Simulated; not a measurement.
# SrBi3 (Pm-3m): phonon-mediated transition temperature

What Tc do the phonons of SrBi3 (Pm-3m) give, and how does it depend on μ*? The cell shown first is a relaxed one, from steps not shown here.

Method: DFT PBEsol, scalar-relativistic, plane waves, PAW; PAW set soft_1.

Experimental background.

“Spin-orbit coupling enhanced superconductivity in Bi-rich compounds ABi3 (A=Sr and Ba)” (2015, arxiv:1510.05719) reports for SrBi3, by resistivity, magnetisation and specific heat (single crystal grown from Bi self-flux): superconducting transition temperature 5.75 K.

This is a report of a sequence of runs, with most program output left out.

**1. The cell after earlier relaxation steps**

The structure is cubic, space group Pm-3m (No. 221). The conventional cell has a = 4.984 Å, b = 4.984 Å, c = 4.984 Å, α = 90.00°, β = 90.00°, γ = 90.00°. Nearest to Sr lie 12 Bi at 3.52 Å. Nearest to Bi lie 8 Bi at 3.52 Å and 4 Sr at 3.52 Å. Farther neighbours are not listed.

**2. Electron–phonon run: q 2×2×2, k 4×4×4, scattering 8×8×8**

The run that gives the couplings also evaluates McMillan's and Allen and Dynes's formulas and, where asked, the Eliashberg equations, over a range of μ*.

input.yaml

```yaml
crystal:
  lattice:
    - [4.9842885564, 0.0, 0.0]
    - [0.0, 4.9842885564, 0.0]
    - [0.0, 0.0, 4.9842885564]
  atoms:
    - { symbol: Sr, position: [0.0, 0.0, 0.0] }
    - { symbol: Bi, position: [0.5, 0.5, 0.0] }
    - { symbol: Bi, position: [0.5, 0.0, 0.5] }
    - { symbol: Bi, position: [0.0, 0.5, 0.5] }
kpoints:
  mp_grid: { grid: [4, 4, 4] }
hamiltonian:
  xc: pbesol
  pseudopotentials: { kind: paw, paw: { folder: soft_1 }, xc_functional: pbe }
scf:
  occupations: { method: methfessel_paxton, width: 0.2 }
output:
  eigenvalues: true
phonons:
  method: dfpt
  qmesh: [2, 2, 2]
  temperatures: { t_max: 1000, t_step: 50 }
  qpath:
    path:
      - [[0.0, 0.0, 0.0], [0.0, 0.5, 0.0], [0.5, 0.5, 0.0], [0.0, 0.0, 0.0], [0.5, 0.5, 0.5], [0.0, 0.5, 0.0]]
      - [[0.5, 0.5, 0.5], [0.5, 0.5, 0.0]]
    npoints: 6
  electrical_resistivity:
    mesh: [8, 8, 8]
    temperatures: [20.0, 50.0, 80.0, 100.0, 150.0, 200.0, 273.0, 300.0, 400.0, 500.0, 600.0, 800.0]
  superconductivity: { mesh: [8, 8, 8] }
```

Run with:

```
> dft run input.yaml --threads 16 --pin off --max-ram 92160MiB --backend cuda --events-out ev --progress --plain --runs-dir out --max-vram 78GiB
```

Wall time 18 s (1 × NVIDIA GB200 with 16 threads of Arm Neoverse V2, shared host); peak memory 3.7 GiB; 2 min of CPU time.

Numbers from this step:

```
volume per atom                                                                : 30.96 Å³/atom
metallic on mesh                                                               : yes
gap on the k-mesh                                                              : 0 eV
zero-point energy                                                              : 0.05198 eV/cell
share of imaginary modes in the plain interpolation between solved wavevectors : 0
highest frequency, solved or plainly interpolated                              : 118.5 cm⁻¹
Debye temperature (second moment)                                              : 140 K
resistivity at 300 K                                                           : 23.64 μΩ cm
coupling constant λ                                                            : 0.8088
density of states at the Fermi level                                           : 0.9771 states/eV a spin and cell
log mean phonon energy ħω_log                                                  : 6.057 meV
transport coupling constant λ_tr                                               : 0.8541, 0.8541, 0.8541 (xx, yy, zz)
Drude plasma energy                                                            : 6.49, 6.49, 6.49 eV (xx, yy, zz)
resistivity times mean free path                                               : 12.46, 12.46, 12.46 × 10⁻¹⁶ Ω m² (xx, yy, zz)
second-moment phonon energy ħω₂                                                : 7.036 meV
```

Transition temperatures:

```csv
μ*,McMillan Tc (K),Allen–Dynes Tc (K),isotropic Fermi-surface Tc (K),isotropic full bandwidth Tc (K),anisotropic Fermi-surface Tc (K),anisotropic full bandwidth Tc (K),anisotropic narrow window Tc (K)
0.08,3.81,4.01,3.84,3.84,4.01,4,4
0.1,3.37,3.52,3.32,3.32,3.49,3.49,3.49
0.12,2.94,3.06,2.83,2.83,3.01,3.01,3.01
0.13,2.73,2.84,2.6,2.6,2.79,2.79,2.79
0.14,2.53,2.63,2.39,2.39,2.57,2.57,2.57
0.16,2.14,2.22,1.98,1.98,2.16,2.16,2.16
0.2,1.45,1.49,1.28,1.28,1.46,1.46,1.46
```

**3. Electron–phonon run: q 3×3×3, k 9×9×9, scattering 12×12×12**

The next rung changes the q mesh, which sets the reach of the force constants and couplings; the k mesh of the density and its response; the scattering mesh, which samples the Fermi surface.

Changes to input.yaml since step 2:

```diff
@@ -11,3 +11,3 @@
 kpoints:
-  mp_grid: { grid: [4, 4, 4] }
+  mp_grid: { grid: [9, 9, 9] }
 hamiltonian:
@@ -21,3 +21,3 @@
   method: dfpt
-  qmesh: [2, 2, 2]
+  qmesh: [3, 3, 3]
   temperatures: { t_max: 1000, t_step: 50 }
@@ -29,4 +29,4 @@
   electrical_resistivity:
-    mesh: [8, 8, 8]
+    mesh: [12, 12, 12]
     temperatures: [20.0, 50.0, 80.0, 100.0, 150.0, 200.0, 273.0, 300.0, 400.0, 500.0, 600.0, 800.0]
-  superconductivity: { mesh: [8, 8, 8] }
+  superconductivity: { mesh: [12, 12, 12] }
```

It took 44 s on 1 × NVIDIA GB200 with 16 threads; peak memory 5.9 GiB.

Numbers from this step:

* zero-point energy: 0.04885 eV/cell
* highest frequency, solved or plainly interpolated: 121.5 cm⁻¹
* Debye temperature (second moment): 133 K
* resistivity at 300 K: 22.61 μΩ cm
* coupling constant λ: 0.7267
* density of states at the Fermi level: 0.876 states/eV a spin and cell
* log mean phonon energy ħω_log: 5.9 meV
* transport coupling constant λ_tr: 0.7677, 0.7677, 0.7677 (xx, yy, zz)
* Drude plasma energy: 6.324, 6.324, 6.324 eV (xx, yy, zz)
* resistivity times mean free path: 13.37, 13.37, 13.37 × 10⁻¹⁶ Ω m² (xx, yy, zz)
* second-moment phonon energy ħω₂: 6.929 meV

Transition temperatures:

```csv
μ*,McMillan Tc (K),Allen–Dynes Tc (K),isotropic Fermi-surface Tc (K),isotropic full bandwidth Tc (K),anisotropic Fermi-surface Tc (K),anisotropic full bandwidth Tc (K),anisotropic narrow window Tc (K)
0.08,3.01,3.14,2.99,2.98,3.11,3.1,3.1
0.1,2.6,2.71,2.52,2.52,2.65,2.64,2.64
0.12,2.21,2.29,2.09,2.09,2.22,2.22,2.22
0.13,2.03,2.1,1.89,1.89,2.02,2.02,2.02
0.14,1.85,1.91,1.71,1.7,1.83,1.83,1.83
0.16,1.51,1.56,1.36,1.36,1.49,1.49,1.49
0.2,0.933,0.958,0.808,0.806,0.922,0.921,0.921
```

**4. Electron–phonon run: q 3×3×3, k 12×12×12, scattering 16×16×16**

The next rung changes the k mesh of the density and its response; the scattering mesh, which samples the Fermi surface.

Changes to input.yaml since step 3:

```diff
@@ -11,3 +11,3 @@
 kpoints:
-  mp_grid: { grid: [9, 9, 9] }
+  mp_grid: { grid: [12, 12, 12] }
 hamiltonian:
@@ -29,4 +29,4 @@
   electrical_resistivity:
-    mesh: [12, 12, 12]
+    mesh: [16, 16, 16]
     temperatures: [20.0, 50.0, 80.0, 100.0, 150.0, 200.0, 273.0, 300.0, 400.0, 500.0, 600.0, 800.0]
-  superconductivity: { mesh: [12, 12, 12] }
+  superconductivity: { mesh: [16, 16, 16] }
```

Elapsed: 59 s, on 1 × NVIDIA GB200 with 16 threads; peak memory 5.9 GiB.

This step gave:

```
zero-point energy                                 : 0.04958 eV/cell
highest frequency, solved or plainly interpolated : 120.4 cm⁻¹
Debye temperature (second moment)                 : 134 K
resistivity at 300 K                              : 22.04 μΩ cm
coupling constant λ                               : 0.7432
density of states at the Fermi level              : 0.8745 states/eV a spin and cell
log mean phonon energy ħω_log                     : 5.891 meV
transport coupling constant λ_tr                  : 0.7881, 0.7881, 0.7881 (xx, yy, zz)
Drude plasma energy                               : 6.525, 6.525, 6.525 eV (xx, yy, zz)
resistivity times mean free path                  : 12.81, 12.81, 12.81 × 10⁻¹⁶ Ω m² (xx, yy, zz)
second-moment phonon energy ħω₂                   : 6.94 meV
```

Transition temperatures:

```csv
μ*,McMillan Tc (K),Allen–Dynes Tc (K),isotropic Fermi-surface Tc (K),isotropic full bandwidth Tc (K),anisotropic Fermi-surface Tc (K),anisotropic full bandwidth Tc (K),anisotropic narrow window Tc (K)
0.08,3.15,3.29,3.13,3.13,3.23,3.23,3.24
0.1,2.74,2.85,2.66,2.66,2.76,2.76,2.76
0.12,2.34,2.43,2.22,2.22,2.33,2.33,2.33
0.13,2.15,2.23,2.02,2.02,2.12,2.12,2.13
0.14,1.97,2.04,1.82,1.82,1.93,1.93,1.93
0.16,1.62,1.67,1.47,1.47,1.58,1.58,1.58
0.2,1.02,1.05,0.889,0.89,0.989,0.99,0.99
```

The Eliashberg function α²F has structure finer than the step of the table below, so its rows give means over 0.5 meV, whole bins alone (the curve runs from 0.058 to 14.9 meV). Peaks (meV: height): α²F 3.91: 0.484, 5.31: 0.421, 6.12: 0.466, 8.11: 0.890, 8.69: 0.418, 12.31: 0.198, 14.29: 0.269; α²F tr 3.91: 0.496, 5.31: 0.523, 6.12: 0.589, 6.82: 0.319, 7.87: 0.863, 8.69: 0.508, 14.29: 0.256.

Eliashberg function α²F against phonon energy; means over each step:

```csv
phonon energy (meV),α²F,α²F tr
0.5,1.7e-4,2.2e-5
1.0,0.00150,4.7e-4
1.5,0.00436,0.00185
2.0,0.0108,0.00590
2.5,0.0242,0.0166
3.0,0.0584,0.0516
3.5,0.166,0.172
4.0,0.317,0.333
4.5,0.251,0.283
5.0,0.360,0.436
5.5,0.369,0.451
6.0,0.354,0.429
6.5,0.206,0.240
7.0,0.214,0.236
7.5,0.372,0.354
8.0,0.755,0.711
8.5,0.341,0.364
9.0,0.137,0.153
9.5,0.0208,0.0253
10.0,0.00754,0.00744
10.5,0.00159,0.00105
11.0,0,0
11.5,0.0125,0.0127
12.0,0.113,0.103
12.5,0.147,0.129
13.0,0.0833,0.0712
13.5,0.104,0.0942
14.0,0.166,0.159
14.5,0.159,0.142
```

The Eliashberg function α²F has structure finer than the step of the table below, so its rows give means over 0.5 meV, whole bins alone (the curve runs from 0.058 to 14.9 meV). Peaks (meV: height): α²F 3.91: 0.484, 5.31: 0.421, 6.12: 0.466, 8.11: 0.890, 8.69: 0.418, 12.31: 0.198, 14.29: 0.269; Sr 6.12: 0.0664, 12.31: 0.170, 14.29: 0.208; Bi 3.91: 0.471, 5.31: 0.357, 6.12: 0.4, 8.11: 0.883, 8.69: 0.415.

Eliashberg function α²F against phonon energy; means over each step:

```csv
phonon energy (meV),α²F,Sr,Bi
0.5,1.7e-4,1.1e-5,1.3e-4
1.0,0.00150,1.8e-4,0.00134
1.5,0.00436,5.4e-4,0.00382
2.0,0.0108,0.00120,0.00955
2.5,0.0242,0.00252,0.0217
3.0,0.0584,0.00493,0.0535
3.5,0.166,0.00843,0.157
4.0,0.317,0.0134,0.303
4.5,0.251,0.0231,0.228
5.0,0.360,0.0430,0.317
5.5,0.369,0.0556,0.313
6.0,0.354,0.0506,0.304
6.5,0.206,0.0220,0.184
7.0,0.214,0.0226,0.192
7.5,0.372,0.0148,0.357
8.0,0.755,0.00713,0.748
8.5,0.341,0.00356,0.338
9.0,0.137,8.9e-4,0.136
9.5,0.0208,1.9e-5,0.0207
10.0,0.00754,0,0.00754
10.5,0.00159,0,0.00159
11.0,0,0,0
11.5,0.0125,0.0116,8.0e-4
12.0,0.113,0.100,0.0132
12.5,0.147,0.124,0.0226
13.0,0.0833,0.0679,0.0154
13.5,0.104,0.0832,0.0208
14.0,0.166,0.130,0.0356
14.5,0.159,0.124,0.0351
```

Anisotropic full-bandwidth solution, weighted at the Fermi level. Gaps:

```csv
mu*,T (K),mean gap (meV),5 % (meV),95 % (meV),mean Z
0.1,0.691,0.428,0.364,0.516,1.73
0.1,1.38,0.409,0.348,0.494,1.73
0.1,2.07,0.332,0.283,0.401,1.74
0.1,2.49,0.226,0.192,0.273,1.74
0.13,0.531,0.323,0.27,0.398,1.74
0.13,1.06,0.309,0.258,0.38,1.74
0.13,1.59,0.25,0.209,0.308,1.74
0.13,1.91,0.17,0.142,0.209,1.74
0.16,0.394,0.236,0.194,0.297,1.74
0.16,0.789,0.225,0.185,0.283,1.74
0.16,1.18,0.182,0.149,0.229,1.74
0.16,1.42,0.123,0.101,0.155,1.74
```

The dTc/da2F by phonon energy:

```csv
phonon energy (meV),dTc/da2F (K/meV)
0.5,-
1.0,4.29
1.5,4.50
2.0,4.36
2.5,4.10
3.0,3.85
3.5,3.59
4.0,3.36
4.5,3.15
5.0,2.95
5.5,2.77
6.0,2.61
6.5,2.47
7.0,2.34
7.5,2.22
8.0,2.11
8.5,2.00
9.0,1.92
9.5,1.82
10.0,1.75
10.5,1.67
11.0,1.60
11.5,1.54
12.0,1.48
12.5,1.42
13.0,1.36
13.5,1.32
14.0,1.26
14.5,1.22
```

The share of the Fermi-level states by lambda of a state:

```csv
lambda of a state,share of the Fermi-level states
0.511,0.0084
0.538,7.0e-4
0.565,0.0015
0.592,0.0134
0.618,0.0742
0.645,0.157
0.672,0.122
0.699,0.0743
0.725,0.063
0.752,0.101
0.779,0.107
0.806,0.123
0.832,0.033
0.859,0.0374
0.886,0.0075
0.913,0.0098
0.940,0.0107
0.966,0.0188
0.993,0.0027
1.020,1.0e-4
1.050,0.0022
1.070,0
1.100,0.0242
1.130,0.0081
```

**5. Summary of results**

```yaml
meshes: q 3×3×3, k 12×12×12, scattering 16×16×16
coupling_constant_lambda: 0.743
log_mean_phonon_energy_omega_log: 5.89 meV
allen_dynes_tc_at_mu_star_0p1: 2.85 K
allen_dynes_tc_at_mu_star_0p13: 2.23 K
anisotropic_eliashberg_tc_at_mu_star_0p1: 2.76 K
anisotropic_eliashberg_tc_at_mu_star_0p13: 2.12 K
```

In the last run (PBEsol, q 3×3×3, k 12×12×12, scattering 16×16×16), with λ = 0.74 and ħω_log = 5.89 meV, Tc at μ* = 0.13 is 2.1 K by McMillan's formula, 2.2 K by Allen and Dynes's and 2.1 K by the anisotropic Eliashberg equations. Raising μ* from 0.10 to 0.16 lowers the Allen–Dynes value from 2.9 to 1.7 K. The mean gap at a quarter of Tc gives 2Δ/k_B Tc = 3.54, against 3.53 in weak-coupling theory. The gap spreads from 0.27 to 0.40 meV over nine tenths of the Fermi surface. By the run's own test λ is not converged in the fine mesh: it moves by 11 % between the two finest. The run's transport test calls it not converged in the mesh; ρ(300 K) moves by 9 % in the component that moves most. λ of these runs moves by 1 to 11 % between their two finest meshes, and Tc by more, so small gaps between the runs or to the measured value rank nothing. Over the runs, λ takes the values 0.809, 0.727 and 0.743, in the order shown. No spin–orbit coupling, which matters for Bi. μ* is a typed number, phonons are harmonic, and spin fluctuations are left out; at μ* = 0.13 McMillan's formula turns 1 % in λ into about 2.6 % in Tc.

Comparison with the measured values:

| quantity | measured | Allen–Dynes, PBEsol, q 2×2×2, fine 8×8×8 | Eliashberg, PBEsol, q 2×2×2, fine 8×8×8 | Allen–Dynes, PBEsol, q 3×3×3, fine 12×12×12 | Eliashberg, PBEsol, q 3×3×3, fine 12×12×12 | Allen–Dynes, PBEsol, q 3×3×3, fine 16×16×16 | Eliashberg, PBEsol, q 3×3×3, fine 16×16×16 |
| --- | --- | --- | --- | --- | --- | --- | --- |
| superconducting transition temperature (μ* = 0.13) (kelvin) | 5.75 | 2.84 (-50.6 %) | 2.79 (-51.5 %) | 2.10 (-63.5 %) | 2.02 (-64.9 %) | 2.23 (-61.2 %) | 2.12 (-63.1 %) |

Measured values from arxiv:1510.05719 (2015).

How well it matches: For the superconducting transition temperature, of the levels listed nearest comes Allen–Dynes, PBEsol, q 2×2×2, fine 8×8×8 (-50.6 %, a clear miss) and farthest Eliashberg, PBEsol, q 3×3×3, fine 12×12×12 (-64.9 %, a clear miss). Limits of convergence are named above.

[Logs are printed without paths, hosts, clocks, repeated set-up lines and the standing remarks that a program may print on its own settings, such as how far it seeks lower states.]

[Hosts, paths, dates, database ids (printed as entryN), source tags and the programs' standing remarks are cut or masked in the printed files.]
